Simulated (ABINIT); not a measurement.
**GaN (F-43m): changed settings of a GW run in ABINIT**

Aim: change inputs of a GW run on GaN (F-43m) and see what moves.

Calculated with ABINIT 10.8.3; PBE and many-body steps on it, plane waves.

### 1. Set-up

The structure is cubic, space group F-43m (No. 216). Conventional cell: a = 4.507 Å, b = 4.507 Å, c = 4.507 Å, α = 90.00°, β = 90.00°, γ = 90.00°. Ga has 4 N at 1.95 Å nearest. N has 4 Ga at 1.95 Å nearest. Farther neighbours and most contacts between anions are not listed.

The cell and positions are those that the Materials Project relaxed with its own functionals (PBE, PBE+U or r2SCAN), kept fixed. This is not the form that GaN usually takes at ambient conditions.

### 2. Screening, 6×6×6 mesh, 99 bands, screening to 217.7 eV

This step: ABINIT 10.8.3; RPA screening on PBE, plane waves, norm-conserving pseudopotentials.

The RPA dielectric matrix is built and inverted for each q.

File run.abi:

```
acell 3*1.0 Angstrom
rprim 
  0.000000000000 2.253500607500 2.253500607500
  2.253500607500 0.000000000000 2.253500607500
  2.253500607500 2.253500607500 0.000000000000
ntypat 2
znucl 31 7
natom 2
typat 1 2
xred 
  0.000000000000 0.000000000000 0.000000000000
  0.750000000000 0.750000000000 0.750000000000
pp_dirpath "pseudos"
pseudos "Ga.upf, N.upf"
ecut 45
ngkpt 6 6 6
nshiftk 1
shiftk 0 0 0
kptopt 1
chksymbreak 0
istwfk *1
occopt 1
irdwfk 1
optdriver 3
nband 99
ecuteps 8
inclvkb 2
awtr 1
symchi 1
indata_prefix "in"
outdata_prefix "out"
tmpdata_prefix "tmp"
```

Launch:

```sh
$ OMP_NUM_THREADS=1 mpirun -n 8 abinit run.abi > log
```

The log of the run:

```text
.Version 10.8.3 of ABINIT. v10.8.2 released Aug 2026.

 Symmetries : space group F-4 3 m (#216); Bravais cF (face-center cubic)
[... echo of the input left out ...]
== DATASET  1 ==================================================================
-   mpi_nproc: 8, omp_nthreads: 1 (-1 if OMP is not activated)

--- !DatasetInfo
iteration_state: {dtset: 1, }
dimensions: {natom: 2, nkpt: 16, mband: 99, nsppol: 1, nspinor: 1, nspden: 1, mpw: 2252, }
cutoff_energies: {ecut:  45.0, pawecutdg:  -1.0, }
electrons: {nelect:   2.60000000E+01, charge:   0.00000000E+00, occopt:   1.00000000E+00, tsmear:   1.00000000E-02, }

 SCREENING: Calculation of the susceptibility and dielectric matrices

 Based on a program developped by R.W. Godby, V. Olevano, G. Onida, and L. Reining.
 Incorporated in ABINIT by V. Olevano, G.-M. Rignanese, and M. Torrent.
.Using double precision arithmetic ; gwpc =  8

[... cell and pseudopotentials left out ...]
--------------------------------------------------------------------------------

 ==== K-mesh for the wavefunctions ====
 Number of points in the irreducible wedge :    16
[... list of points left out ...]
 Together with 24 symmetry operations and time-reversal symmetry
 yields   216 points in the full Brillouin Zone.

 ==== Q-mesh for the screening function ====
 Number of points in the irreducible wedge :    16
[... list of points left out ...]
 Together with 24 symmetry operations and time-reversal symmetry
 yields   216 points in the full Brillouin Zone.

 setmesh: FFT mesh size selected  =    25x   25x   25
          total number of points  =        15625

 vcoul_init : cutoff-mode = AUXILIARY_FUNCTION
 q-points for optical limit:   1
     1)      0.000010    0.000020    0.000030

- screening: taking advantage of time-reversal symmetry
- Maximum band index for partially occupied states nbvw = 13
- Remaining bands to be divided among processors   nbcw = 86
- Number of bands treated by each node ~10

 Number of electrons calculated from density =   26.0000; Expected =   26.0000
 average of density, n =  0.168335
 r_s =    1.1235
 omega_plasma =   39.5770 [eV]

 calculating chi0 at frequencies [eV] :
  1    0.000000E+00    0.000000E+00
  2    0.000000E+00    3.957696E+01

--------------------------------------------------------------------------------
  q-point number  1        q = ( 0.000000, 0.000000, 0.000000) [r.l.u.]
--------------------------------------------------------------------------------
[... chi0 elements left out ...]
 For q-point:  0.000010 0.000020 0.000030
  dielectric constant =   6.4058
  dielectric constant without local fields =   6.8707

  Average fulfillment of the sum rule on Im[epsilon] for q-point    1 :     50.64  [%]
[... wings left out ...]
  q-point number  2        q = ( 0.166667, 0.000000, 0.000000) [r.l.u.]
--------------------------------------------------------------------------------
[... chi0 elements left out ...]
  Average fulfillment of the sum rule on Im[epsilon] for q-point    2 :     63.01  [%]

 [... 14 further q-points ...]
```

The job ended after 39 s (8 MPI ranks of AMD EPYC 7R43, shared host; peak memory 1.6 GiB; 5.2 min of CPU time).

Numbers from this step:

```
ε∞ with local fields, on this mesh, along the program's q direction : 6.406
the same without local fields                                       : 6.871
plasma frequency                                                    : 39.58 eV
plane waves in the screening matrix                                 : 169
```

Local fields lower ε∞ by 7 %.

### 3. Base

The self-energy is evaluated for the states that the input lists, and the levels follow from it, in one-shot runs by the linearised quasiparticle equation.

This step: G0W0 on PBE, plane waves, norm-conserving pseudopotentials.

Changes to run.abi since step 2:

```diff
@@ -23,8 +23,15 @@
 irdwfk 1
-optdriver 3
+optdriver 4
 nband 99
+gwcalctyp 0
+ecutsigx 45
+symsigma 1
+nkptgw 1
+kptgw 
+  0.0000000000 0.0000000000 0.0000000000
+bdgw 
+  11 17
 ecuteps 8
-inclvkb 2
-awtr 1
-symchi 1
+irdscr 1
+ppmodel 1
 indata_prefix "in"
```

The log of the run:

```text
.Version 10.8.3 of ABINIT. v10.8.2 released Aug 2026.

 Symmetries : space group F-4 3 m (#216); Bravais cF (face-center cubic)
[... echo of the input left out ...]
== DATASET  1 ==================================================================
-   mpi_nproc: 8, omp_nthreads: 1 (-1 if OMP is not activated)

--- !DatasetInfo
iteration_state: {dtset: 1, }
dimensions: {natom: 2, nkpt: 16, mband: 99, nsppol: 1, nspinor: 1, nspden: 1, mpw: 2252, }
cutoff_energies: {ecut:  45.0, pawecutdg:  -1.0, }
electrons: {nelect:   2.60000000E+01, charge:   0.00000000E+00, occopt:   1.00000000E+00, tsmear:   1.00000000E-02, }

 SIGMA: Calculation of the GW corrections

 Based on a program developped by R.W. Godby, V. Olevano, G. Onida, and L. Reining.
 Incorporated in ABINIT by V. Olevano, G.-M. Rignanese, and M. Torrent.
.Using double precision arithmetic ; gwpc =  8

[... cell and pseudopotentials left out ...]
--------------------------------------------------------------------------------

 ==== K-mesh for the wavefunctions ====
 Number of points in the irreducible wedge :    16
[... list of points left out ...]
 Together with 24 symmetry operations and time-reversal symmetry
 yields   216 points in the full Brillouin Zone.

 ==== Q-mesh for screening function ====
 Number of points in the irreducible wedge :    16
[... list of points left out ...]
 Together with 24 symmetry operations and time-reversal symmetry
 yields   216 points in the full Brillouin Zone.

 vcoul_init : cutoff-mode = AUXILIARY_FUNCTION
 q-points for optical limit:   1
     1)      0.000010    0.000020    0.000030
 setmesh: FFT mesh size selected  =    40x   40x   40
          total number of points  =        64000

 Number of electrons calculated from density =   26.0000; Expected =   26.0000
 average of density, n =  0.168335
 r_s =    1.1235
 omega_plasma =   39.5770 [eV]

 === KS Band Gaps ===
  >>>> For spin  1
   Minimum direct gap =   1.7479 [eV], located at k-point      :   0.0000  0.0000  0.0000
   Fundamental gap    =   1.7479 [eV], Top of valence bands at :   0.0000  0.0000  0.0000
                                       Bottom of conduction at :   0.0000  0.0000  0.0000
 SIGMA fundamental parameters:
 PLASMON POLE MODEL  1
 number of plane-waves for SigmaX                 2229
 number of plane-waves for SigmaC and W            169
 number of plane-waves for wavefunctions          2229
 number of bands                                    99
 number of independent spin polarizations            1
 number of spinorial components                      1
 number of k-points in IBZ                          16
 number of q-points in IBZ                          16
 number of symmetry operations                      24
 number of k-points in BZ                          216
 number of q-points in BZ                          216
 number of frequencies for dSigma/dE                 9
 frequency step for dSigma/dE [eV]                0.25
 number of omega for Sigma on real axis              0
 max omega for Sigma on real axis  [eV]           0.00
 zcut for avoiding poles [eV]                     0.10

 EPSILON^-1 parameters (SCR file):
 dimension of the eps^-1 matrix on file            169
 dimension of the eps^-1 matrix used               169
 number of plane-waves for wavefunctions          2229
 number of bands                                    99
 number of q-points in IBZ                          16
 number of frequencies                               2
 number of real frequencies                          1
 number of imag frequencies                          1

 matrix elements of self-energy operator (all in [eV])

 Perturbative Calculation

--- !SelfEnergy_ee
iteration_state: {dtset: 1, }
kpoint     : [   0.000,    0.000,    0.000, ]
spin       : 1
KS_gap     :    1.748
QP_gap     :    2.581
Delta_QP_KS:    0.833
data: !SigmaeeData |
     Band     E0 <VxcDFT>   SigX SigC(E0)      Z dSigC/dE  Sig(E)    E-E0       E
       11   6.863 -19.085 -22.547   2.844   0.795  -0.259 -19.576  -0.491   6.371
       12   6.863 -19.085 -22.547   2.844   0.795  -0.259 -19.576  -0.491   6.371
       13   6.863 -19.085 -22.547   2.844   0.795  -0.259 -19.576  -0.491   6.371
       14   8.611 -14.162 -10.109  -3.638   0.823  -0.215 -13.821   0.342   8.952
       15  17.222 -13.047  -7.024  -5.131   0.841  -0.189 -12.297   0.750  17.972
       16  17.222 -13.047  -7.024  -5.131   0.841  -0.189 -12.297   0.750  17.972
       17  17.222 -13.047  -7.024  -5.131   0.841  -0.189 -12.297   0.750  17.972

== END DATASET(S) ==============================================================
================================================================================

 -outvars: echo values of variables after computation  --------
           etotal      0.0000000000E+00
            nband          99
             nkpt          16
          spgroup         216
 [... the other variables as echoed above ...]

 Calculation completed.
```

Run time: 5.6 s. Hardware: 8 MPI ranks; peak memory 0.95 GiB; 42 s of CPU time.

This step gave:

* G0W0 gap on the points computed: 2.581 eV
* starting gap on the mesh: 1.748 eV
* k of the valence top: 0, 0, 0
* k of the conduction bottom: 0, 0, 0
* Z at the valence top: 0.795
* Z at the conduction bottom: 0.823
* least direct G0W0 gap on the computed points: 2.581 eV

The gap on the mesh goes from 1.75 eV to 2.58 eV, a correction of +0.83 eV.

### 4. Scissors in G

Changes to run.abi since step 3:

```diff
@@ -36,2 +36,3 @@
 ppmodel 1
+mbpt_sciss 0.5 eV
 indata_prefix "in"
```

The log of the run:

```text
.Version 10.8.3 of ABINIT. v10.8.2 released Aug 2026.

 Symmetries : space group F-4 3 m (#216); Bravais cF (face-center cubic)
[... echo of the input left out ...]
== DATASET  1 ==================================================================
-   mpi_nproc: 8, omp_nthreads: 1 (-1 if OMP is not activated)

--- !DatasetInfo
iteration_state: {dtset: 1, }
dimensions: {natom: 2, nkpt: 16, mband: 99, nsppol: 1, nspinor: 1, nspden: 1, mpw: 2252, }
cutoff_energies: {ecut:  45.0, pawecutdg:  -1.0, }
electrons: {nelect:   2.60000000E+01, charge:   0.00000000E+00, occopt:   1.00000000E+00, tsmear:   1.00000000E-02, }

 SIGMA: Calculation of the GW corrections

 Based on a program developped by R.W. Godby, V. Olevano, G. Onida, and L. Reining.
 Incorporated in ABINIT by V. Olevano, G.-M. Rignanese, and M. Torrent.
.Using double precision arithmetic ; gwpc =  8

[... cell and pseudopotentials left out ...]
--------------------------------------------------------------------------------

 ==== K-mesh for the wavefunctions ====
 Number of points in the irreducible wedge :    16
[... list of points left out ...]
 Together with 24 symmetry operations and time-reversal symmetry
 yields   216 points in the full Brillouin Zone.

 ==== Q-mesh for screening function ====
 Number of points in the irreducible wedge :    16
[... list of points left out ...]
 Together with 24 symmetry operations and time-reversal symmetry
 yields   216 points in the full Brillouin Zone.

 vcoul_init : cutoff-mode = AUXILIARY_FUNCTION
 q-points for optical limit:   1
     1)      0.000010    0.000020    0.000030
 setmesh: FFT mesh size selected  =    40x   40x   40
          total number of points  =        64000

 Number of electrons calculated from density =   26.0000; Expected =   26.0000
[...]
number of frequencies for dSigma/dE                 9
 frequency step for dSigma/dE [eV]                0.25
 number of omega for Sigma on real axis              0
 max omega for Sigma on real axis  [eV]           0.00
 zcut for avoiding poles [eV]                     0.10
 scissor energy [eV]                              0.50

 EPSILON^-1 parameters (SCR file):
 dimension of the eps^-1 matrix on file            169
 dimension of the eps^-1 matrix used               169
 number of plane-waves for wavefunctions          2229
 number of bands                                    99
 number of q-points in IBZ                          16
 number of frequencies                               2
 number of real frequencies                          1
 number of imag frequencies                          1

 matrix elements of self-energy operator (all in [eV])

 Perturbative Calculation

--- !SelfEnergy_ee
iteration_state: {dtset: 1, }
kpoint     : [   0.000,    0.000,    0.000, ]
spin       : 1
KS_gap     :    1.748
QP_gap     :    2.625
Delta_QP_KS:    0.877
data: !SigmaeeData |
     Band     E0 <VxcDFT>   SigX SigC(E0)      Z dSigC/dE  Sig(E)    E-E0       E
       11   6.863 -19.085 -22.547   2.874   0.795  -0.257 -19.553  -0.468   6.395
       12   6.863 -19.085 -22.547   2.874   0.795  -0.257 -19.553  -0.468   6.395
       13   6.863 -19.085 -22.547   2.874   0.795  -0.257 -19.553  -0.468   6.395
       14   8.611 -14.162 -10.109  -3.664   0.824  -0.214 -13.754   0.409   9.019
       15  17.222 -13.047  -7.024  -5.139   0.842  -0.188 -12.225   0.822  18.044
       16  17.222 -13.047  -7.024  -5.139   0.842  -0.188 -12.225   0.822  18.044
       17  17.222 -13.047  -7.024  -5.139   0.842  -0.188 -12.225   0.822  18.044

== END DATASET(S) ==============================================================
================================================================================

 -outvars: echo values of variables after computation  --------
           etotal      0.0000000000E+00
            nband          99
             nkpt          16
          spgroup         216
 [... the other variables as echoed above ...]

 Calculation completed.
```

Wall time 5.2 s (8 MPI ranks); peak memory 1.6 GiB; 39 s of CPU time.

This step gave:

| Property | Result |
| --- | --- |
| G0W0 gap on the points computed | 2.624 eV |
| starting gap on the mesh | 1.748 eV |
| k of the valence top | 0, 0, 0 |
| k of the conduction bottom | 0, 0, 0 |
| Z at the valence top | 0.795 |
| Z at the conduction bottom | 0.824 |
| least direct G0W0 gap on the computed points | 2.624 eV |

### 5. No symmetry in the self-energy

Changes to run.abi since step 4:

```diff
@@ -27,3 +27,3 @@
 ecutsigx 45
-symsigma 1
+symsigma 0
 nkptgw 1
@@ -36,3 +36,2 @@
 ppmodel 1
-mbpt_sciss 0.5 eV
 indata_prefix "in"
```

The log of the run:

```text
.Version 10.8.3 of ABINIT. v10.8.2 released Aug 2026.

 Symmetries : space group F-4 3 m (#216); Bravais cF (face-center cubic)
[... echo of the input left out ...]
== DATASET  1 ==================================================================
-   mpi_nproc: 8, omp_nthreads: 1 (-1 if OMP is not activated)

--- !DatasetInfo
iteration_state: {dtset: 1, }
dimensions: {natom: 2, nkpt: 16, mband: 99, nsppol: 1, nspinor: 1, nspden: 1, mpw: 2252, }
cutoff_energies: {ecut:  45.0, pawecutdg:  -1.0, }
[...]
15  17.222 -13.047  -7.024  -5.131   0.841  -0.189 -12.297   0.750  17.972
       16  17.222 -13.047  -7.024  -5.131   0.841  -0.189 -12.297   0.750  17.972
       17  17.222 -13.047  -7.024  -5.131   0.841  -0.189 -12.297   0.750  17.971

== END DATASET(S) ==============================================================
================================================================================

 -outvars: echo values of variables after computation  --------
           etotal      0.0000000000E+00
            nband          99
             nkpt          16
          spgroup         216
 [... the other variables as echoed above ...]

 Calculation completed.
```

It took 33 s on 8 MPI ranks; peak memory 1.6 GiB.

Numbers from this step:

* G0W0 gap on the points computed: 2.581 eV
* starting gap on the mesh: 1.748 eV
* k of the valence top: 0, 0, 0
* k of the conduction bottom: 0, 0, 0
* least direct G0W0 gap on the computed points: 2.581 eV

Against G0W0 in ABINIT (6×6×6 mesh, 99 bands, screening to 217.7 eV, Godby-Needs plasmon pole), the gap moves by +0.000 eV.

### 6. Smaller part of the screening matrix

Changes to run.abi since step 5:

```diff
@@ -27,3 +27,3 @@
 ecutsigx 45
-symsigma 0
+symsigma 1
 nkptgw 1
@@ -33,3 +33,3 @@
   11 17
-ecuteps 8
+ecuteps 4
 irdscr 1
```

The log of the run:

```text
.Version 10.8.3 of ABINIT. v10.8.2 released Aug 2026.

 Symmetries : space group F-4 3 m (#216); Bravais cF (face-center cubic)
[... echo of the input left out ...]
== DATASET  1 ==================================================================
-   mpi_nproc: 8, omp_nthreads: 1 (-1 if OMP is not activated)

--- !DatasetInfo
iteration_state: {dtset: 1, }
dimensions: {natom: 2, nkpt: 16, mband: 99, nsppol: 1, nspinor: 1, nspden: 1, mpw: 2252, }
cutoff_energies: {ecut:  45.0, pawecutdg:  -1.0, }
electrons: {nelect:   2.60000000E+01, charge:   0.00000000E+00, occopt:   1.00000000E+00, tsmear:   1.00000000E-02, }

 SIGMA: Calculation of the GW corrections

 Based on a program developped by R.W. Godby, V. Olevano, G. Onida, and L. Reining.
 Incorporated in ABINIT by V. Olevano, G.-M. Rignanese, and M. Torrent.
.Using double precision arithmetic ; gwpc =  8

[... cell and pseudopotentials left out ...]
--------------------------------------------------------------------------------

 ==== K-mesh for the wavefunctions ====
 Number of points in the irreducible wedge :    16
[... list of points left out ...]
 Together with 24 symmetry operations and time-reversal symmetry
 yields   216 points in the full Brillouin Zone.

 ==== Q-mesh for screening function ====
 Number of points in the irreducible wedge :    16
[... list of points left out ...]
 Together with 24 symmetry operations and time-reversal symmetry
 yields   216 points in the full Brillouin Zone.

 vcoul_init : cutoff-mode = AUXILIARY_FUNCTION
 q-points for optical limit:   1
     1)      0.000010    0.000020    0.000030
 setmesh: FFT mesh size selected  =    40x   40x   40
          total number of points  =        64000

 Number of electrons calculated from density =   26.0000; Expected =   26.0000
[...]
number of q-points in BZ                          216
 number of frequencies for dSigma/dE                 9
 frequency step for dSigma/dE [eV]                0.25
 number of omega for Sigma on real axis              0
 max omega for Sigma on real axis  [eV]           0.00
 zcut for avoiding poles [eV]                     0.10

 EPSILON^-1 parameters (SCR file):
 dimension of the eps^-1 matrix on file            169
 dimension of the eps^-1 matrix used                59
 number of plane-waves for wavefunctions          2229
 number of bands                                    99
 number of q-points in IBZ                          16
 number of frequencies                               2
 number of real frequencies                          1
 number of imag frequencies                          1

 matrix elements of self-energy operator (all in [eV])

 Perturbative Calculation

--- !SelfEnergy_ee
iteration_state: {dtset: 1, }
kpoint     : [   0.000,    0.000,    0.000, ]
spin       : 1
KS_gap     :    1.748
QP_gap     :    2.540
Delta_QP_KS:    0.792
data: !SigmaeeData |
     Band     E0 <VxcDFT>   SigX SigC(E0)      Z dSigC/dE  Sig(E)    E-E0       E
       11   6.863 -19.085 -22.547   2.958   0.800  -0.250 -19.488  -0.403   6.459
       12   6.863 -19.085 -22.547   2.958   0.800  -0.250 -19.488  -0.403   6.459
       13   6.863 -19.085 -22.547   2.958   0.800  -0.250 -19.488  -0.403   6.459
       14   8.611 -14.162 -10.109  -3.584   0.828  -0.208 -13.774   0.388   8.999
       15  17.222 -13.047  -7.024  -5.124   0.842  -0.188 -12.291   0.757  17.978
       16  17.222 -13.047  -7.024  -5.124   0.842  -0.188 -12.291   0.757  17.978
       17  17.222 -13.047  -7.024  -5.124   0.842  -0.188 -12.291   0.757  17.978

== END DATASET(S) ==============================================================
================================================================================

 -outvars: echo values of variables after computation  --------
           etotal      0.0000000000E+00
            nband          99
             nkpt          16
          spgroup         216
 [... the other variables as echoed above ...]

 Calculation completed.
```

Wall time 3.8 s (8 MPI ranks); peak memory 1.4 GiB; 28 s of CPU time.

Numbers from this step:

| Quantity | Value |
| --- | --- |
| G0W0 gap on the points computed | 2.540 eV |
| starting gap on the mesh | 1.748 eV |
| k of the valence top | 0, 0, 0 |
| k of the conduction bottom | 0, 0, 0 |
| Z at the valence top | 0.8 |
| Z at the conduction bottom | 0.828 |
| least direct G0W0 gap on the computed points | 2.540 eV |

(Continued in part 2 of 2.)

[Paths, hosts, dates, memory and timing lines, banners, echoed tables and standing remarks are left out of the program output.]

[Logs are printed without paths, hosts, clocks, repeated set-up lines and the standing remarks that a program may print on its own settings, such as how far it seeks lower states.]

[Runs of the session that timed out or met a known fault of the program may be left out.]

[Hosts, paths, dates, database ids (printed as entryN), source tags and the programs' standing remarks are cut or masked in the printed files.]

[G0W0 gaps are taken among the corrected bands and points alone; a level outside them can change the order at an edge.]

[Where the unnamed code stands beside ABINIT at settings called matched, ABINIT's density can come from a denser mesh and the files from another edition; pairs whose starting gaps differed by over 0.03 eV were left out, so agreement reads better than it is.]
